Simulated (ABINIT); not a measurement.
# Beyond one shot: PbS (Galena), part 2 of 3

Aim: iterate the self-energy on PbS (Galena) and follow the gap from cycle to cycle.

ABINIT 10.8.3; PBE and many-body steps on it, plane waves. Known limits of the many-body steps: not at the basis limit; model gap, bands may invert with spin-orbit coupling; mesh may overstate the screening; no spin-orbit coupling; coarse k mesh.

So far. Step 4 (G0W0): The gap on the mesh goes from 0.36 eV to 0.52 eV, a correction of +0.16 eV. Step 5 (QSGW, cycle 1): Against G0W0 in ABINIT (4×4×4 mesh, 98 bands, screening to 136.1 eV, Godby-Needs plasmon pole), the gap moves by +0.034 eV.

The database entry behind the starting cell differs from later determinations by our own check (about 0.1 % short), so it need not match the best structure at ambient conditions.

### Step 6. Screening, 4×4×4 mesh, 98 bands, screening to 136.1 eV

This step: RPA screening on PBE, plane waves, norm-conserving pseudopotentials.

Contents of run.abi:

```
acell 3*1.0 Angstrom
rprim 
  0.000000000000 2.965750000000 2.965750000000
  2.965750000000 -0.000000000000 2.965750000000
  2.965750000000 2.965750000000 0.000000000000
ntypat 2
znucl 82 16
natom 2
typat 1 2
xred 
  0.000000000000 0.000000000000 0.000000000000
  0.500000000000 0.500000000000 0.500000000000
pp_dirpath "pseudos"
pseudos "Pb.upf, S.upf"
ecut 32
ngkpt 4 4 4
nshiftk 1
shiftk 0 0 0
kptopt 1
chksymbreak 0
istwfk *1
occopt 1
irdwfk 1
optdriver 3
nband 98
ecuteps 5
inclvkb 2
awtr 1
symchi 1
gwcalctyp 28
mbpt_sciss 0.546 eV
nqptdm 1
qptdm 
  0 0 0
indata_prefix "in"
outdata_prefix "out"
tmpdata_prefix "tmp"
```

Started as:

```console
> OMP_NUM_THREADS=1 mpirun -n 4 abinit run.abi > log
```

The log of the run:

```text
.Version 10.8.3 of ABINIT. v10.8.2 released Aug 2026.

 Symmetries : space group Fm -3 m (#225); Bravais cF (face-center cubic)
[... echo of the input left out ...]
== DATASET  1 ==================================================================
-   mpi_nproc: 4, omp_nthreads: 1 (-1 if OMP is not activated)

--- !DatasetInfo
iteration_state: {dtset: 1, }
dimensions: {natom: 2, nkpt: 8, mband: 98, nsppol: 1, nspinor: 1, nspden: 1, mpw: 3071, }
cutoff_energies: {ecut:  32.0, pawecutdg:  -1.0, }
electrons: {nelect:   2.80000000E+01, charge:   0.00000000E+00, occopt:   1.00000000E+00, tsmear:   1.00000000E-02, }

 SCREENING: Calculation of the susceptibility and dielectric matrices

 Based on a program developped by R.W. Godby, V. Olevano, G. Onida, and L. Reining.
 Incorporated in ABINIT by V. Olevano, G.-M. Rignanese, and M. Torrent.
.Using double precision arithmetic ; gwpc =  8

[... cell and pseudopotentials left out ...]
--------------------------------------------------------------------------------

 ==== K-mesh for the wavefunctions ====
 Number of points in the irreducible wedge :     8
[... list of points left out ...]
 Together with 48 symmetry operations and time-reversal symmetry
 yields    64 points in the full Brillouin Zone.

 ==== Q-mesh for the screening function ====
 Number of points in the irreducible wedge :     8
[... list of points left out ...]
 Together with 48 symmetry operations and time-reversal symmetry
 yields    64 points in the full Brillouin Zone.

 setmesh: FFT mesh size selected  =    27x   27x   27
          total number of points  =        19683

 vcoul_init : cutoff-mode = AUXILIARY_FUNCTION
 q-points for optical limit:   1
     1)      0.000010    0.000020    0.000030

 Dielectric matrix will be calculated only for some
 selected q points provided by the user through the input variables
 nqptdm and qptdm

- screening: taking advantage of time-reversal symmetry
- Maximum band index for partially occupied states nbvw = 14
- Remaining bands to be divided among processors   nbcw = 84
- Number of bands treated by each node ~21

 rdqps: reading QP wavefunctions of the previous step
        looking for file in_QPS
 file not found, 1st iteration initialized with KS eigenelements

 screening : performing a first self-consistency
 update of the energies in W by a scissor operator
 applying a scissor operator of [eV] :   0.546

 Number of electrons calculated from density =   28.0000; Expected =   28.0000
 average of density, n =  0.079529
 r_s =    1.4425
 omega_plasma =   27.2032 [eV]

 calculating chi0 at frequencies [eV] :
  1    0.000000E+00    0.000000E+00
  2    0.000000E+00    2.720317E+01

--------------------------------------------------------------------------------
  q-point number  1        q = ( 0.000000, 0.000000, 0.000000) [r.l.u.]
--------------------------------------------------------------------------------
[... chi0 elements left out ...]
 For q-point:  0.000010 0.000020 0.000030
  dielectric constant =  37.3020
  dielectric constant without local fields =  39.5880

  Average fulfillment of the sum rule on Im[epsilon] for q-point    1 :     70.08  [%]
[... wings left out ...]
== END DATASET(S) ==============================================================
================================================================================

 -outvars: echo values of variables after computation  --------
           etotal      0.0000000000E+00
            nband          98
             nkpt           8
          spgroup         225
 [... the other variables as echoed above ...]

 Calculation completed.
```

Run time: 6.4 s. Hardware: 4 MPI ranks of Arm Neoverse V1, shared host; peak memory 0.73 GiB.

This step gave:

```yaml
eps_infinity_with_local_fields_on_this_mesh_along_the_program_s_q_direction: 37.30
the_same_without_local_fields: 39.59
plasma_frequency: 27.20 eV
plane_waves_in_the_screening_matrix: 169
```

This screening uses the functional's bands under a rigid shift, the mean opening of the cycle before.

### Step 7. Screening, 4×4×4 mesh, 98 bands, screening to 136.1 eV

This step: RPA screening on PBE from quasiparticle energies and orbitals, plane waves, norm-conserving pseudopotentials.

Changes to run.abi since step 6:

```diff
@@ -29,7 +29,13 @@
 symchi 1
+irdqps 1
 gwcalctyp 28
-mbpt_sciss 0.546 eV
-nqptdm 1
+nqptdm 7
 qptdm 
-  0 0 0
+  0.2500000000 0.0000000000 0.0000000000
+  0.5000000000 0.0000000000 0.0000000000
+  0.2500000000 0.2500000000 0.0000000000
+  0.5000000000 0.2500000000 0.0000000000
+  -0.2500000000 0.2500000000 0.0000000000
+  0.5000000000 0.5000000000 0.0000000000
+  -0.2500000000 0.5000000000 0.2500000000
 indata_prefix "in"
```

Contents of mrgscr.stdin:

```
2
merged
q0_SCR
out_SCR
1
```

Started as:

```console
> OMP_NUM_THREADS=1 mpirun -n 4 abinit run.abi > log; mrgscr < mrgscr.stdin
```

The log of the run:

```text
.Version 10.8.3 of ABINIT. v10.8.2 released Aug 2026.

 Symmetries : space group Fm -3 m (#225); Bravais cF (face-center cubic)
[... echo of the input left out ...]
== DATASET  1 ==================================================================
-   mpi_nproc: 4, omp_nthreads: 1 (-1 if OMP is not activated)

--- !DatasetInfo
iteration_state: {dtset: 1, }
dimensions: {natom: 2, nkpt: 8, mband: 98, nsppol: 1, nspinor: 1, nspden: 1, mpw: 3071, }
cutoff_energies: {ecut:  32.0, pawecutdg:  -1.0, }
[...]
q-point number  1        q = ( 0.250000, 0.000000, 0.000000) [r.l.u.]
--------------------------------------------------------------------------------
[... chi0 elements left out ...]
  Average fulfillment of the sum rule on Im[epsilon] for q-point    2 :     85.94  [%]

--------------------------------------------------------------------------------
  q-point number  2        q = ( 0.500000, 0.000000, 0.000000) [r.l.u.]
--------------------------------------------------------------------------------
[... chi0 elements left out ...]
  Average fulfillment of the sum rule on Im[epsilon] for q-point    3 :     79.26  [%]

 [... 5 further q-points ...]
```

Elapsed: 22 s, on 4 MPI ranks; peak memory 0.69 GiB; 86 s of CPU time.

This step gave:

```
plasma frequency                    : 27.20 eV
plane waves in the screening matrix : 169
```

This screening reads the quasiparticle levels of the cycle before.

### Step 8. QSGW, cycle 2

The corrected levels of the last cycle go back in.

This step: QSGW on PBE, plane waves, norm-conserving pseudopotentials.

Changes to run.abi since step 7:

```diff
@@ -23,12 +23,10 @@
 irdwfk 1
-optdriver 3
+optdriver 4
 nband 98
-ecuteps 5
-inclvkb 2
-awtr 1
-symchi 1
-irdqps 1
 gwcalctyp 28
-nqptdm 7
-qptdm 
+ecutsigx 32
+symsigma 0
+nkptgw 8
+kptgw 
+  0.0000000000 0.0000000000 0.0000000000
   0.2500000000 0.0000000000 0.0000000000
@@ -40,2 +38,16 @@
   -0.2500000000 0.5000000000 0.2500000000
+bdgw 
+  11 21
+  11 21
+  11 21
+  11 21
+  11 21
+  11 21
+  11 21
+  11 21
+ecuteps 5
+irdscr 1
+ppmodel 1
+irdqps 1
+rhoqpmix 0.3
 indata_prefix "in"
```

Started as:

```console
> OMP_NUM_THREADS=1 mpirun -n 4 abinit run.abi > log
```

The log of the run:

```text
.Version 10.8.3 of ABINIT. v10.8.2 released Aug 2026.

 Symmetries : space group Fm -3 m (#225); Bravais cF (face-center cubic)
[... echo of the input left out ...]
== DATASET  1 ==================================================================
-   mpi_nproc: 4, omp_nthreads: 1 (-1 if OMP is not activated)

--- !DatasetInfo
iteration_state: {dtset: 1, }
dimensions: {natom: 2, nkpt: 8, mband: 98, nsppol: 1, nspinor: 1, nspden: 1, mpw: 3071, }
cutoff_energies: {ecut:  32.0, pawecutdg:  -1.0, }
[...]
.  kptgw no:  3; Maximum DeltaE = (   0.083  -0.000) for band index:  8
[...]
.  kptgw no:  7; Maximum DeltaE = (   0.085   0.001) for band index: 10
.  kptgw no:  8; Maximum DeltaE = (   0.096   0.000) for band index: 10

== END DATASET(S) ==============================================================
================================================================================

 -outvars: echo values of variables after computation  --------
           etotal      0.0000000000E+00
            nband          98
             nkpt           8
          spgroup         225
 [... the other variables as echoed above ...]

 Calculation completed.
```

Run time: 2.2 min. Hardware: 4 MPI ranks; peak memory 1.3 GiB; 8.7 min of CPU time.

Numbers from this step:

```yaml
quasiparticle_gap_on_the_mesh: 0.649 eV
gap_of_the_density_functional_on_the_mesh: 0.3621 eV
k_of_the_valence_top: 0.5, 0, 0
k_of_the_conduction_bottom: 0.5, 0, 0
least_direct_quasiparticle_gap_on_the_computed_points: 0.649 eV
```

Against the cycle before, the gap moves by +0.094 eV.

### Step 9. Screening, 4×4×4 mesh, 98 bands, screening to 136.1 eV

This step: RPA screening on PBE, plane waves, norm-conserving pseudopotentials.

Contents of run.abi:

```
acell 3*1.0 Angstrom
rprim 
  0.000000000000 2.965750000000 2.965750000000
  2.965750000000 -0.000000000000 2.965750000000
  2.965750000000 2.965750000000 0.000000000000
ntypat 2
znucl 82 16
natom 2
typat 1 2
xred 
  0.000000000000 0.000000000000 0.000000000000
  0.500000000000 0.500000000000 0.500000000000
pp_dirpath "pseudos"
pseudos "Pb.upf, S.upf"
ecut 32
ngkpt 4 4 4
nshiftk 1
shiftk 0 0 0
kptopt 1
chksymbreak 0
istwfk *1
occopt 1
irdwfk 1
optdriver 3
nband 98
ecuteps 5
inclvkb 2
awtr 1
symchi 1
gwcalctyp 28
mbpt_sciss 0.617 eV
nqptdm 1
qptdm 
  0 0 0
indata_prefix "in"
outdata_prefix "out"
tmpdata_prefix "tmp"
```

The log of the run:

```text
.Version 10.8.3 of ABINIT. v10.8.2 released Aug 2026.

 Symmetries : space group Fm -3 m (#225); Bravais cF (face-center cubic)
[... echo of the input left out ...]
== DATASET  1 ==================================================================
-   mpi_nproc: 4, omp_nthreads: 1 (-1 if OMP is not activated)

--- !DatasetInfo
iteration_state: {dtset: 1, }
dimensions: {natom: 2, nkpt: 8, mband: 98, nsppol: 1, nspinor: 1, nspden: 1, mpw: 3071, }
cutoff_energies: {ecut:  32.0, pawecutdg:  -1.0, }
[...]
[... chi0 elements left out ...]
 For q-point:  0.000010 0.000020 0.000030
  dielectric constant =  35.4449
  dielectric constant without local fields =  37.5786

  Average fulfillment of the sum rule on Im[epsilon] for q-point    1 :     70.21  [%]
[... wings left out ...]
== END DATASET(S) ==============================================================
================================================================================

 -outvars: echo values of variables after computation  --------
           etotal      0.0000000000E+00
            nband          98
             nkpt           8
          spgroup         225
 [... the other variables as echoed above ...]

 Calculation completed.
```

Wall time 6.5 s (4 MPI ranks); peak memory 0.73 GiB.

This step gave:

```
ε∞ with local fields, on this mesh, along the program's q direction : 35.44
the same without local fields                                       : 37.58
plasma frequency                                                    : 27.20 eV
plane waves in the screening matrix                                 : 169
```

This screening uses the functional's bands under a rigid shift, the mean opening of the cycle before.

### Step 10. Screening, 4×4×4 mesh, 98 bands, screening to 136.1 eV

This step: RPA screening on PBE from quasiparticle energies and orbitals, plane waves, norm-conserving pseudopotentials.

Changes to run.abi since step 9:

```diff
@@ -29,7 +29,13 @@
 symchi 1
+irdqps 1
 gwcalctyp 28
-mbpt_sciss 0.617 eV
-nqptdm 1
+nqptdm 7
 qptdm 
-  0 0 0
+  0.2500000000 0.0000000000 0.0000000000
+  0.5000000000 0.0000000000 0.0000000000
+  0.2500000000 0.2500000000 0.0000000000
+  0.5000000000 0.2500000000 0.0000000000
+  -0.2500000000 0.2500000000 0.0000000000
+  0.5000000000 0.5000000000 0.0000000000
+  -0.2500000000 0.5000000000 0.2500000000
 indata_prefix "in"
```

mrgscr.stdin is that of step 7.

Started as:

```console
> OMP_NUM_THREADS=1 mpirun -n 4 abinit run.abi > log; mrgscr < mrgscr.stdin
```

The log of the run:

```text
.Version 10.8.3 of ABINIT. v10.8.2 released Aug 2026.

 Symmetries : space group Fm -3 m (#225); Bravais cF (face-center cubic)
[... echo of the input left out ...]
== DATASET  1 ==================================================================
-   mpi_nproc: 4, omp_nthreads: 1 (-1 if OMP is not activated)

--- !DatasetInfo
iteration_state: {dtset: 1, }
dimensions: {natom: 2, nkpt: 8, mband: 98, nsppol: 1, nspinor: 1, nspden: 1, mpw: 3071, }
cutoff_energies: {ecut:  32.0, pawecutdg:  -1.0, }
[...]
q-point number  1        q = ( 0.250000, 0.000000, 0.000000) [r.l.u.]
--------------------------------------------------------------------------------
[... chi0 elements left out ...]
  Average fulfillment of the sum rule on Im[epsilon] for q-point    2 :     86.10  [%]

--------------------------------------------------------------------------------
  q-point number  2        q = ( 0.500000, 0.000000, 0.000000) [r.l.u.]
--------------------------------------------------------------------------------
[... chi0 elements left out ...]
  Average fulfillment of the sum rule on Im[epsilon] for q-point    3 :     79.36  [%]

 [... 5 further q-points ...]
```

Elapsed: 22 s, on 4 MPI ranks; peak memory 0.69 GiB.

Numbers from this step:

* plasma frequency: 27.20 eV
* plane waves in the screening matrix: 169

This screening reads the quasiparticle levels of the cycle before.

### Step 11. QSGW, cycle 3

This step: QSGW on PBE, plane waves, norm-conserving pseudopotentials.

Changes to run.abi since step 10:

```diff
@@ -23,12 +23,10 @@
 irdwfk 1
-optdriver 3
+optdriver 4
 nband 98
-ecuteps 5
-inclvkb 2
-awtr 1
-symchi 1
-irdqps 1
 gwcalctyp 28
-nqptdm 7
-qptdm 
+ecutsigx 32
+symsigma 0
+nkptgw 8
+kptgw 
+  0.0000000000 0.0000000000 0.0000000000
   0.2500000000 0.0000000000 0.0000000000
@@ -40,2 +38,16 @@
   -0.2500000000 0.5000000000 0.2500000000
+bdgw 
+  11 21
+  11 21
+  11 21
+  11 21
+  11 21
+  11 21
+  11 21
+  11 21
+ecuteps 5
+irdscr 1
+ppmodel 1
+irdqps 1
+rhoqpmix 0.3
 indata_prefix "in"
```

Started as:

```console
> OMP_NUM_THREADS=1 mpirun -n 4 abinit run.abi > log
```

The log of the run:

```text
.Version 10.8.3 of ABINIT. v10.8.2 released Aug 2026.

 Symmetries : space group Fm -3 m (#225); Bravais cF (face-center cubic)
[... echo of the input left out ...]
== DATASET  1 ==================================================================
-   mpi_nproc: 4, omp_nthreads: 1 (-1 if OMP is not activated)

--- !DatasetInfo
iteration_state: {dtset: 1, }
dimensions: {natom: 2, nkpt: 8, mband: 98, nsppol: 1, nspinor: 1, nspden: 1, mpw: 3071, }
cutoff_energies: {ecut:  32.0, pawecutdg:  -1.0, }
[...]
.  kptgw no:  3; Maximum DeltaE = (   0.003  -0.002) for band index: 10
[...]
.  kptgw no:  7; Maximum DeltaE = (   0.016  -0.000) for band index: 10
.  kptgw no:  8; Maximum DeltaE = (  -0.027   0.000) for band index: 11

== END DATASET(S) ==============================================================
================================================================================

 -outvars: echo values of variables after computation  --------
           etotal      0.0000000000E+00
            nband          98
             nkpt           8
          spgroup         225
 [... the other variables as echoed above ...]

 Calculation completed.
```

It took 2.2 min on 4 MPI ranks; peak memory 1.3 GiB.

This step gave:

```yaml
quasiparticle_gap_on_the_mesh: 0.6530 eV
gap_of_the_density_functional_on_the_mesh: 0.3621 eV
k_of_the_valence_top: 0.5, 0, 0
k_of_the_conduction_bottom: 0.5, 0, 0
least_direct_quasiparticle_gap_on_the_computed_points: 0.6530 eV
```

Against the cycle before, the gap moves by +0.004 eV.

### Step 12. Screening, 4×4×4 mesh, 98 bands, screening to 136.1 eV

This step: RPA screening on PBE, plane waves, norm-conserving pseudopotentials.

Contents of run.abi:

```
acell 3*1.0 Angstrom
rprim 
  0.000000000000 2.965750000000 2.965750000000
  2.965750000000 -0.000000000000 2.965750000000
  2.965750000000 2.965750000000 0.000000000000
ntypat 2
znucl 82 16
natom 2
typat 1 2
xred 
  0.000000000000 0.000000000000 0.000000000000
  0.500000000000 0.500000000000 0.500000000000
pp_dirpath "pseudos"
pseudos "Pb.upf, S.upf"
ecut 32
ngkpt 4 4 4
nshiftk 1
shiftk 0 0 0
kptopt 1
chksymbreak 0
istwfk *1
occopt 1
irdwfk 1
optdriver 3
nband 98
ecuteps 5
inclvkb 2
awtr 1
symchi 1
gwcalctyp 28
mbpt_sciss 0.619 eV
nqptdm 1
qptdm 
  0 0 0
indata_prefix "in"
outdata_prefix "out"
tmpdata_prefix "tmp"
```

The log of the run:

```text
.Version 10.8.3 of ABINIT. v10.8.2 released Aug 2026.

 Symmetries : space group Fm -3 m (#225); Bravais cF (face-center cubic)
[... echo of the input left out ...]
== DATASET  1 ==================================================================
-   mpi_nproc: 4, omp_nthreads: 1 (-1 if OMP is not activated)

--- !DatasetInfo
iteration_state: {dtset: 1, }
dimensions: {natom: 2, nkpt: 8, mband: 98, nsppol: 1, nspinor: 1, nspden: 1, mpw: 3071, }
cutoff_energies: {ecut:  32.0, pawecutdg:  -1.0, }
[...]
[... chi0 elements left out ...]
 For q-point:  0.000010 0.000020 0.000030
  dielectric constant =  35.3960
  dielectric constant without local fields =  37.5258

  Average fulfillment of the sum rule on Im[epsilon] for q-point    1 :     70.21  [%]
[... wings left out ...]
== END DATASET(S) ==============================================================
================================================================================

 -outvars: echo values of variables after computation  --------
           etotal      0.0000000000E+00
            nband          98
             nkpt           8
          spgroup         225
 [... the other variables as echoed above ...]

 Calculation completed.
```

It took 6.5 s on 4 MPI ranks; peak memory 0.73 GiB; 26 s of CPU time.

This step gave:

```
ε∞ with local fields, on this mesh, along the program's q direction : 35.40
the same without local fields                                       : 37.53
plasma frequency                                                    : 27.20 eV
plane waves in the screening matrix                                 : 169
```

This screening uses the functional's bands under a rigid shift, the mean opening of the cycle before.

### Step 13. Screening, 4×4×4 mesh, 98 bands, screening to 136.1 eV

This step: RPA screening on PBE from quasiparticle energies and orbitals, plane waves, norm-conserving pseudopotentials.

Changes to run.abi since step 12:

```diff
@@ -29,7 +29,13 @@
 symchi 1
+irdqps 1
 gwcalctyp 28
-mbpt_sciss 0.619 eV
-nqptdm 1
+nqptdm 7
 qptdm 
-  0 0 0
+  0.2500000000 0.0000000000 0.0000000000
+  0.5000000000 0.0000000000 0.0000000000
+  0.2500000000 0.2500000000 0.0000000000
+  0.5000000000 0.2500000000 0.0000000000
+  -0.2500000000 0.2500000000 0.0000000000
+  0.5000000000 0.5000000000 0.0000000000
+  -0.2500000000 0.5000000000 0.2500000000
 indata_prefix "in"
```

mrgscr.stdin is that of step 10.

Started as:

```console
> OMP_NUM_THREADS=1 mpirun -n 4 abinit run.abi > log; mrgscr < mrgscr.stdin
```

The log of the run:

```text
.Version 10.8.3 of ABINIT. v10.8.2 released Aug 2026.

 Symmetries : space group Fm -3 m (#225); Bravais cF (face-center cubic)
[... echo of the input left out ...]
== DATASET  1 ==================================================================
-   mpi_nproc: 4, omp_nthreads: 1 (-1 if OMP is not activated)

--- !DatasetInfo
iteration_state: {dtset: 1, }
dimensions: {natom: 2, nkpt: 8, mband: 98, nsppol: 1, nspinor: 1, nspden: 1, mpw: 3071, }
cutoff_energies: {ecut:  32.0, pawecutdg:  -1.0, }
[...]
q-point number  1        q = ( 0.250000, 0.000000, 0.000000) [r.l.u.]
--------------------------------------------------------------------------------
[... chi0 elements left out ...]
  Average fulfillment of the sum rule on Im[epsilon] for q-point    2 :     86.15  [%]

--------------------------------------------------------------------------------
  q-point number  2        q = ( 0.500000, 0.000000, 0.000000) [r.l.u.]
--------------------------------------------------------------------------------
[... chi0 elements left out ...]
  Average fulfillment of the sum rule on Im[epsilon] for q-point    3 :     79.39  [%]

 [... 5 further q-points ...]
```

Run time: 22 s. Hardware: 4 MPI ranks; peak memory 0.69 GiB; 89 s of CPU time.

Numbers from this step:

```yaml
plasma_frequency: 27.20 eV
plane_waves_in_the_screening_matrix: 169
```

This screening reads the quasiparticle levels of the cycle before.

[end of part 2 of 3]

[Paths, hosts, dates, memory and timing lines, banners, echoed tables and standing remarks are left out of the program output.]

[Logs are printed without paths, hosts, clocks, repeated set-up lines and the standing remarks that a program may print on its own settings, such as how far it seeks lower states.]

[Runs of the session that timed out or met a known fault of the program may be left out.]

[Hosts, paths, dates, database ids (printed as entryN), source tags and the programs' standing remarks are cut or masked in the printed files.]

[G0W0 gaps are taken among the corrected bands and points alone; a level outside them can change the order at an edge.]

[Where the unnamed code stands beside ABINIT at settings called matched, ABINIT's density can come from a denser mesh and the files from another edition; pairs whose starting gaps differed by over 0.03 eV were left out, so agreement reads better than it is.]
